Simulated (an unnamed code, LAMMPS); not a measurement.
# A ladder of settings on glassy 60SiO2-7Al2O3-17Li2O-17SrO (mol %) (89 atoms)

Aim: see how far forces, energy, pressure and gap of glassy 60SiO2-7Al2O3-17Li2O-17SrO (mol %) (89 atoms) move when the settings change, and what each change costs. A setting counts as converged where the r.m.s. difference of forces stays under 1 % of the r.m.s. force.

Method: Kohn-Sham DFT, PBE, PAW (set soft_2), plane waves, in the unnamed code.

**1. The starting structure**

The cell holds 89 atoms: 18 Si, 4 Al, 10 Li, 5 Sr and 52 O. Cell: a = 10.400 Å, b = 10.400 Å, c = 10.400 Å, α = 90.0°, β = 90.0°, γ = 90.0°. 89 atoms (18 Si, 4 Al, 10 Li, 5 Sr, 52 O) placed at random at 2.76 g/cm³, melted at 4000 K for 10 ps at fixed volume with the Morse and Coulomb pair potential with partial charges (Pedone, Malavasi, Menziani, Cormack and Segre, J. Phys. Chem. B 110, 11780 (2006)). Quenched from 4000 K to 300 K at 50 K/ps and fixed volume, held 10 ps at zero pressure.

Before any run, some limits are plain. The quench rate of 50 K/ps is orders of magnitude faster than experiment, which tends to freeze in extra defects. The starting topology of bonds comes from the classical model, and needn't be the one that DFT or experiment would give. Only the Γ point is sampled, in a cell whose shortest periodic width is 10 Å.

**2. How the cell was made**

A classical potential makes the cell.

This step: classical MD, Morse and Coulomb pair potential with partial charges (Pedone, Malavasi, Menziani, Cormack and Segre, J. Phys. Chem. B 110, 11780 (2006)) (LAMMPS 22 Jul 2025 - Update 4).

in.lmp

```
# melt-quench of Si18Al4Li10Sr5O52
units metal
atom_style charge
boundary p p p
region box block 0 10.5470 0 10.5470 0 10.5470
create_box 5 box
mass 1 28.0850   # Si
mass 2 26.9815   # Al
mass 3 6.9400   # Li
mass 4 87.6200   # Sr
mass 5 15.9990   # O
create_atoms 1 random 18 272807 NULL overlap 1.5 maxtry 2000
create_atoms 2 random 4 272814 NULL overlap 1.5 maxtry 2000
create_atoms 3 random 10 272821 NULL overlap 1.5 maxtry 2000
create_atoms 4 random 5 272828 NULL overlap 1.5 maxtry 2000
create_atoms 5 random 52 272835 NULL overlap 1.5 maxtry 2000
pair_style hybrid/overlay pedone 5.5 coul/long 8.0
pair_coeff * * coul/long
pair_coeff 1 5 pedone 0.340554 2.006700 2.100000 1   # Si-O
pair_coeff 2 5 pedone 0.361581 1.900442 2.164818 0.9   # Al-O
pair_coeff 3 5 pedone 0.001114 3.429506 2.681360 1   # Li-O
pair_coeff 4 5 pedone 0.019623 1.886000 3.328330 3   # Sr-O
pair_coeff 5 5 pedone 0.042395 1.379316 3.618701 22   # O-O
set type 1 charge 2.4
set type 2 charge 1.8
set type 3 charge 0.6
set type 4 charge 1.2
set type 5 charge -1.2
kspace_style pppm 1.0e-4
neigh_modify delay 0 every 1 check yes
thermo_style custom step time temp pe press density
thermo_modify norm yes
timestep 0.002
thermo 100
# [... 15 lines left out ...]
fix md all nvt temp 4000 300 0.2
run 37000 post no
unfix md
thermo 1666
fix md all npt temp 300 300 0.2 iso 0 0 2
run 5000 post no
unfix md
write_dump all custom glass.dump id type xs ys zs modify sort id
```

The run is started by

```sh
$ lmp -in in.lmp -log none -nocite
```

Numbers of over 12 decimals in the logs are rounded to 6 here.

Output:

```text
LAMMPS (22 Jul 2025 - Update 4)
Created orthogonal box = (0 0 0) to (10.547 10.547 10.547)
Created 18 atoms
Created 4 atoms
Created 10 atoms
Created 5 atoms
Created 52 atoms
PPPM initialization ...
  G vector (1/distance) = 0.38543114
  grid = 12 12 12
  estimated relative force accuracy = 4.6489011e-05
   Step          Time           Temp          PotEng         Press         Density
         0   0              0             -2.2266248      743219.54      2.7640323
        74   0.148          0             -13.566018     -503.48702      2.7640323
Minimization stats:
  Stopping criterion = energy tolerance
  Energy initial, next-to-last, final =
     -2.22662478986421  -13.5647084337661  -13.5660175005263
  Force two-norm initial, final = 293.18692 1.9806601
  Iterations, force evaluations = 74 98
   Step          Time           Temp          PotEng         Press         Density
         0   0              4000          -13.566018      40919.324      2.7640323
       500   1              2087.2305     -13.415054     -1316.1439      2.7640323
      1000   2              1866.0199     -13.454466      1407.6627      2.7640323
   Step          Time           Temp          PotEng         Press         Density
      1000   2              1866.0199     -13.454466      1407.6627      2.7640323
      1666   3.332          4287.8779     -13.035625      77719.921      2.7640323
      2499   4.998          4089.3935     -13.185881      57399.533      2.7640323
      3332   6.664          4040.6623     -13.15987       41503.243      2.7640323
      4165   8.33           4361.8999     -13.066565      54665.974      2.7640323
      4998   9.996          3343.3692     -13.096792      37944.071      2.7640323
      5831   11.662         3991.6101     -13.126301      62454.726      2.7640323
[... 1 line left out ...]
   Step          Time           Temp          PotEng         Press         Density
[... 12 lines left out ...]
   Step          Time           Temp          PotEng         Press         Density
[... 1 line left out ...]
     43316   86.632         265.15088     -13.739279     -7171.1413      2.8391425
     44982   89.964         273.89021     -13.737322      12674.018      2.8987096
     46648   93.296         356.1376      -13.737478      1336.0411      2.9039248
     48000   96             269.70089     -13.741754     -2555.1628      2.8832289
```

**3. Plane-wave single point**

This run is the reference for what follows, at a cutoff of 420 eV.

input.yaml

```yaml
crystal:
  lattice:
    - [10.39961, 0.0, 0.0]
    - [0.0, 10.39961, 0.0]
    - [0.0, 0.0, 10.39961]
  atoms:
    - { symbol: Si, position: [0.38473, 0.03812, 0.25033] }
    - { symbol: Si, position: [0.36754, 0.02923, 0.95138] }
    - { symbol: Si, position: [0.25817, 0.98949, 0.51918] }
    - { symbol: Si, position: [0.52616, 0.37783, 0.07474] }
    - { symbol: Si, position: [0.54009, 0.90494, 0.57802] }
    - { symbol: Si, position: [0.3785, 0.74012, 0.2399] }
    - { symbol: Si, position: [0.29139, 0.74968, 0.94876] }
    - { symbol: Si, position: [0.87708, 0.08611, 0.3618] }
    - { symbol: Si, position: [0.60195, 0.21278, 0.37482] }
    - { symbol: Si, position: [0.04236, 0.19851, 0.58748] }
    - { symbol: Si, position: [0.07164, 0.54232, 0.16272] }
    - { symbol: Si, position: [0.64152, 0.62494, 0.19468] }
    - { symbol: Si, position: [0.22787, 0.41727, 0.53773] }
    - { symbol: Si, position: [0.91171, 0.63467, 0.57702] }
    - { symbol: Si, position: [0.74723, 0.84592, 0.01571] }
    - { symbol: Si, position: [0.04695, 0.83416, 0.08768] }
    - { symbol: Si, position: [0.27941, 0.37175, 0.25877] }
    - { symbol: Si, position: [0.6446, 0.11161, 0.98562] }
    - { symbol: Al, position: [0.93457, 0.10207, 0.85294] }
    - { symbol: Al, position: [0.77698, 0.8749, 0.72043] }
    - { symbol: Al, position: [0.16415, 0.70554, 0.46261] }
    - { symbol: Al, position: [0.08526, 0.11975, 0.1438] }
    - { symbol: Li, position: [0.61358, 0.65952, 0.76794] }
    - { symbol: Li, position: [0.62114, 0.93395, 0.2585] }
    - { symbol: Li, position: [0.41633, 0.48527, 0.78981] }
    - { symbol: Li, position: [0.33725, 0.69026, 0.67218] }
    - { symbol: Li, position: [0.05375, 0.82349, 0.70349] }
    - { symbol: Li, position: [0.90315, 0.73243, 0.32029] }
    - { symbol: Li, position: [0.10373, 0.5903, 0.85494] }
    - { symbol: Li, position: [0.80992, 0.45678, 0.35118] }
    - { symbol: Li, position: [0.76693, 0.8288, 0.43676] }
    - { symbol: Li, position: [0.01648, 0.32341, 0.33566] }
    - { symbol: Sr, position: [0.46239, 0.2199, 0.72848] }
    - { symbol: Sr, position: [0.20425, 0.33082, 0.89236] }
    - { symbol: Sr, position: [0.85497, 0.31525, 0.08724] }
    - { symbol: Sr, position: [0.75729, 0.33187, 0.66427] }
    - { symbol: Sr, position: [0.58885, 0.56406, 0.49367] }
    - { symbol: O, position: [0.40254, 0.98236, 0.5852] }
    - { symbol: O, position: [0.57061, 0.22396, 0.5262] }
    - { symbol: O, position: [0.49988, 0.65123, 0.26841] }
    - { symbol: O, position: [0.65017, 0.96551, 0.66445] }
    - { symbol: O, position: [0.3104, 0.63366, 0.85355] }
    - { symbol: O, position: [0.26441, 0.74376, 0.33548] }
    - { symbol: O, position: [0.99148, 0.214, 0.72947] }
    - { symbol: O, position: [0.50989, 0.76303, 0.62782] }
    - { symbol: O, position: [0.16586, 0.1072, 0.5624] }
    - { symbol: O, position: [0.51425, 0.0716, 0.91741] }
    - { symbol: O, position: [0.69285, 0.99424, 0.06262] }
    - { symbol: O, position: [0.6739, 0.73948, 0.09414] }
    - { symbol: O, position: [0.84183, 0.50762, 0.53845] }
    - { symbol: O, position: [0.81136, 0.75666, 0.60886] }
    - { symbol: O, position: [0.58917, 0.89776, 0.4378] }
    - { symbol: O, position: [0.34595, 0.07564, 0.09849] }
    - { symbol: O, position: [0.72764, 0.1319, 0.35084] }
    - { symbol: O, position: [0.0111, 0.66763, 0.46269] }
    - { symbol: O, position: [0.49751, 0.13598, 0.29537] }
    - { symbol: O, position: [0.73734, 0.64849, 0.30971] }
    - { symbol: O, position: [0.41494, 0.36956, 0.18177] }
    - { symbol: O, position: [0.17987, 0.26223, 0.19674] }
    - { symbol: O, position: [0.93306, 0.15304, 0.49336] }
    - { symbol: O, position: [0.58802, 0.4753, 0.72847] }
    - { symbol: O, position: [0.28757, 0.10232, 0.85733] }
    - { symbol: O, position: [0.1956, 0.5059, 0.24098] }
    - { symbol: O, position: [0.62621, 0.49096, 0.11346] }
    - { symbol: O, position: [0.30736, 0.36662, 0.40761] }
    - { symbol: O, position: [0.43103, 0.88893, 0.21109] }
    - { symbol: O, position: [0.23998, 0.57252, 0.5279] }
    - { symbol: O, position: [0.36689, 0.87992, 0.92856] }
    - { symbol: O, position: [0.02489, 0.14832, 0.9884] }
    - { symbol: O, position: [0.09574, 0.34178, 0.52336] }
    - { symbol: O, position: [0.62461, 0.24358, 0.06683] }
    - { symbol: O, position: [0.77453, 0.1436, 0.89349] }
    - { symbol: O, position: [0.13939, 0.79452, 0.9669] }
    - { symbol: O, position: [0.11214, 0.95595, 0.15151] }
    - { symbol: O, position: [0.90021, 0.85733, 0.04907] }
    - { symbol: O, position: [0.32502, 0.69907, 0.09439] }
    - { symbol: O, position: [0.45004, 0.36124, 0.94906] }
    - { symbol: O, position: [0.2935, 0.03199, 0.37083] }
    - { symbol: O, position: [0.28971, 0.36809, 0.66367] }
    - { symbol: O, position: [0.95546, 0.14941, 0.245] }
    - { symbol: O, position: [0.95258, 0.46768, 0.23537] }
    - { symbol: O, position: [0.65428, 0.355, 0.33624] }
    - { symbol: O, position: [0.72061, 0.8193, 0.86902] }
    - { symbol: O, position: [0.08048, 0.48935, 0.01867] }
    - { symbol: O, position: [0.03936, 0.69783, 0.16371] }
    - { symbol: O, position: [0.99827, 0.62482, 0.70824] }
    - { symbol: O, position: [0.18462, 0.85268, 0.54719] }
    - { symbol: O, position: [0.89372, 0.93634, 0.36487] }
    - { symbol: O, position: [0.92328, 0.96324, 0.758] }
kpoints:
  mp_grid: { grid: [1, 1, 1] }
hamiltonian:
  xc: pbe
scf:
  occupations: { method: fixed }
output:
  forces: true
  stress: true
  populations: true
  dos:
    method: { smearing: { sigma: 0.1 } }
    de: 0.1
    projected: { site_lists: { Al: [Al], Li: [Li], O: [O], Si: [Si], Sr: [Sr] } }
  eigenvalues: true
  write_density: true
  write_potential: true
  volumetric_format: npy
```

The run is started by

```sh
$ dft run input.yaml --threads 4 --pin off --max-ram 8192MiB --backend cpu --events-out ev --progress --plain --runs-dir out
```

Output:

```text
Engine: dft, aarch64-unknown-linux-gnu
Pseudopotentials: kind: paw
Pseudopotential: Si, paw, valence charge 4, recommended cutoff 420 eV (normal), Si.paw
Pseudopotential: Al, paw, valence charge 3, recommended cutoff 420 eV (normal), Al.paw
Pseudopotential: Li, paw, valence charge 3, recommended cutoff 420 eV (normal), Li.paw
Pseudopotential: Sr, paw, valence charge 10, recommended cutoff 420 eV (normal), Sr.paw
Pseudopotential: O, paw, valence charge 6, recommended cutoff 420 eV (normal), O.paw
[... 5 lines on functional and potentials left out ...]
Crystal: 89 atoms, lattice volume = 1124.737 Å³
Basis set: ecut = 420 eV, 21975 PW (Γ), exchange–correlation on 144×144×144 points (8 copies of the dense FFT grid, shifted against one another)
Bands: 327, of which v1, the nominal top of the filled ones, is band 238 counted from 1 (237 counted from 0)
Symmetry: 1 space group operations
Space group: P1 (ITA 1), of the structure as read, at distance tolerance 1.0e-4 Å
k-points: 1
[... 11 lines on functional and potentials left out ...]
Initial density: superposition of atomic densities (neutral atoms: chi_scale 0, normalization atom), corrected by the library's trained network
Initial wavefunctions: pseudopotential atomic-orbital guess
Functional: x = pbe(κ = 0.804, μ = 0.219515), c = pbe(β = 0.066725)
SCF iter   1: F=—  HF=-62971.021316 eV  |F-HF|=—  |Δ(HF+E_count)|=         —  Δρ=2.17e-3  dr2=6.79e-2  ethr=1.77e-3  ⟨swp⟩=5.0  Hψ=1269  notcnv=0  defer=86
preconditioner: auto → Resta (q_TF=auto, 2.364 Å⁻¹)  ε∞=3.2  [insulator: Δε(μ)=3.054 eV  Ē_g=15.752 eV  n_scr=250 (ndim 8)  ℏωp=23.4 eV  f_vac=0.086  ε∞_Penn≈3.2]
SCF iter   2: F=—  HF=-62971.027241 eV  |F-HF|=—  |Δ(HF+E_count)|=   5.93e-3  Δρ=1.23e-3  dr2=1.60e-2  ethr=1.43e-5  ⟨swp⟩=3.0  Hψ=537  notcnv=0  defer=87
SCF iter   3: F=—  HF=-62971.029118 eV  |F-HF|=—  |Δ(HF+E_count)|=   1.88e-3  Δρ=5.68e-4  dr2=5.64e-3  ethr=3.36e-6  ⟨swp⟩=3.0  Hψ=419  notcnv=0  defer=87
SCF iter   4: F=—  HF=-62971.029835 eV  |F-HF|=—  |Δ(HF+E_count)|=   7.16e-4  Δρ=2.87e-4  dr2=9.68e-4  ethr=1.19e-6  ⟨swp⟩=3.0  Hψ=420  notcnv=0  defer=87
SCF iter   5: F=—  HF=-62971.029751 eV  |F-HF|=—  |Δ(HF+E_count)|=   8.45e-5  Δρ=1.13e-4  dr2=1.53e-4  ethr=2.03e-7  ⟨swp⟩=2.0  Hψ=417  notcnv=0  defer=87
SCF iter   6: F=—  HF=-62971.029799 eV  |F-HF|=—  |Δ(HF+E_count)|=   4.89e-5  Δρ=3.88e-5  dr2=1.80e-5  ethr=3.22e-8  ⟨swp⟩=2.0  Hψ=423  notcnv=0  defer=87
SCF iter   7: F=—  HF=-62971.031248 eV  |F-HF|=—  |Δ(HF+E_count)|=   1.45e-3  Δρ=1.92e-5  dr2=3.75e-6  ethr=3.78e-9  ⟨swp⟩=2.0  Hψ=564  notcnv=0  defer=87
SCF iter   8: F=—  HF=-62971.031249 eV  |F-HF|=—  |Δ(HF+E_count)|=   1.34e-6  Δρ=5.92e-6  dr2=4.60e-7  ethr=7.89e-10  ⟨swp⟩=2.0  Hψ=439  notcnv=0  defer=87
SCF iter   9: F=—  HF=-62971.031250 eV  |F-HF|=—  |Δ(HF+E_count)|=   6.00e-7  Δρ=3.59e-6  dr2=1.34e-7  ethr=2.10e-11  ⟨swp⟩=24.0  Hψ=3462  notcnv=0
SCF iter  10: F=-62971.031250 eV  HF=-62971.031250 eV  |F-HF|=1.38e-8  |Δ(HF+E_count)|=   3.01e-8  Δρ=1.19e-6  dr2=1.76e-8  ethr=2.10e-11  ⟨swp⟩=10.0  Hψ=2059  notcnv=0
SCF 1 converged in 10 iterations: F = -62971.031250 eV  dr2 = 1.76e-8
  greatest PAW one-centre occupation: 1.000 electrons in one spin orbital (limit 2), on the Li atom at site 30 (counted from 0), in its partial waves of l = 0
SCF converged after 10 iterations
Free energy (F): -62971.031250 eV
Harris-Foulkes:  -62971.031250 eV  (|F-HF|=1.38e-8)
Internal energy: -62971.031250 eV  (E = F + TS)
E sigma→0 (E₀):  -62971.031250 eV
Fermi energy:    5.042726 eV
--- Per-component energies (eV) ---
  E_band       = -2569.726241
  E_kinetic    = 11657.711715
  E_local      = -29858.254046  (includes V_loc(G=0)·N_el)
  E_nonlocal   = 3660.002716
  E_hartree    = 10578.292790
  E_xc         = -6025.091007
  E_vxc        = -6883.323864  (∫ρ·V_xc dr)
  E_paw        = -33051.844527  (= ΣΔE_a)
  E_vpaw       = -2302.576505  (= ΣTr[D̂ρ^β])
  E_aug_tail   = 0.132687  (compensation charges beyond the density's cutoff)
  E_ewald      = -19931.981577
  E_smearing   = -0.000000  (= −TS)
  E_closure    = 0.000000  (closes the sum)
  Σ components = -62971.031250   (vs F -62971.031250, Δ=0.00e0)
--- Forces (eV/Å), atoms counted from 1 ---
  atom   1  Si     1.01849359    -1.17308187    -1.64647415
  atom   2  Si     1.30006572    -0.69766808     2.23768261
  atom   3  Si     1.18588501    -0.54022727    -0.16357273
  atom   4  Si    -0.24001151    -1.94755465     1.13109461
  atom   5  Si    -0.69338131    -0.64132188    -0.29281112
  atom   6  Si    -1.23667376     1.64896484    -3.09023669
  atom   7  Si    -0.71139011    -0.50765041     3.16268056
  atom   8  Si    -1.43540251    -1.56775953     0.43988609
  atom   9  Si     0.62675059     3.06788389     2.78606220
  atom  10  Si     2.81286356     0.58919832    -1.28178901
  atom  11  Si    -2.27182698    -0.00126722    -0.93856303
  atom  12  Si    -1.23425547     0.67130084     0.44256413
  atom  13  Si     1.57761340     1.20495141    -1.73979635
  atom  14  Si     1.53235352     0.55386887     3.40596672
[...]
atom  88  O     -0.47256014    -1.78766307    -0.12216529
  atom  89  O     -0.10466371    -0.74964572     0.12050714
  max |Σ_I F_I| component: 8.65e-5 eV/Å
--- Stress (GPa, compression-positive) ---
        6.176636      -1.638552       0.847478
       -1.638548       2.621030      -2.973350
        0.847484      -2.973357       6.769415
  P = ⅓ Tr σ = 5.1890 GPa (51.890 kbar)
--- Band table (eV) ---
  k-point 0: bands = ["-40.1200", "-39.6578", "-39.6469", "-39.5760", [... 311 levels ...], "14.0469", "14.0831", "14.0976", "14.2204", "14.3041", "14.3458", "14.3878", "14.4339", "14.4552", "14.5402", "14.6002", "14.6350"]
--- Löwdin populations: 89 sites ---
  site symbol       q [e]
     0     Si      2.2651
     1     Si      2.2687
     2     Si      2.2408
[...]
88      O      6.9361
  spilling = 0.012916 (of n_electrons = 476.000000)
```

It took 33 s on 4 threads of Arm Neoverse N1, shared host; peak memory 1.4 GiB.

Read from the output:

- free energy: -62971.0312 eV
- free energy per atom: -707.5397 eV/atom
- SCF cycles: 10
- pressure: 5.189 GPa
- r.m.s. force component: 1.279 eV/Å
- longest force: 5.692 eV/Å
- Fermi energy: 5.043 eV
- gap (highest filled to lowest empty level): 2.895 eV
- spilling of the projection: 0.01292

The r.m.s. force component of 1.3 eV/Å and the pressure of 5.2 GPa set the scale for the differences below.

(Part 1 of 3 ends here.)

[Logs are printed without paths, hosts, clocks, repeated set-up lines and the standing remarks that a program may print on its own settings, such as how far it seeks lower states.]

[Hosts, paths, dates, database ids (printed as entryN), source tags and the programs' standing remarks are cut or masked in the printed files.]
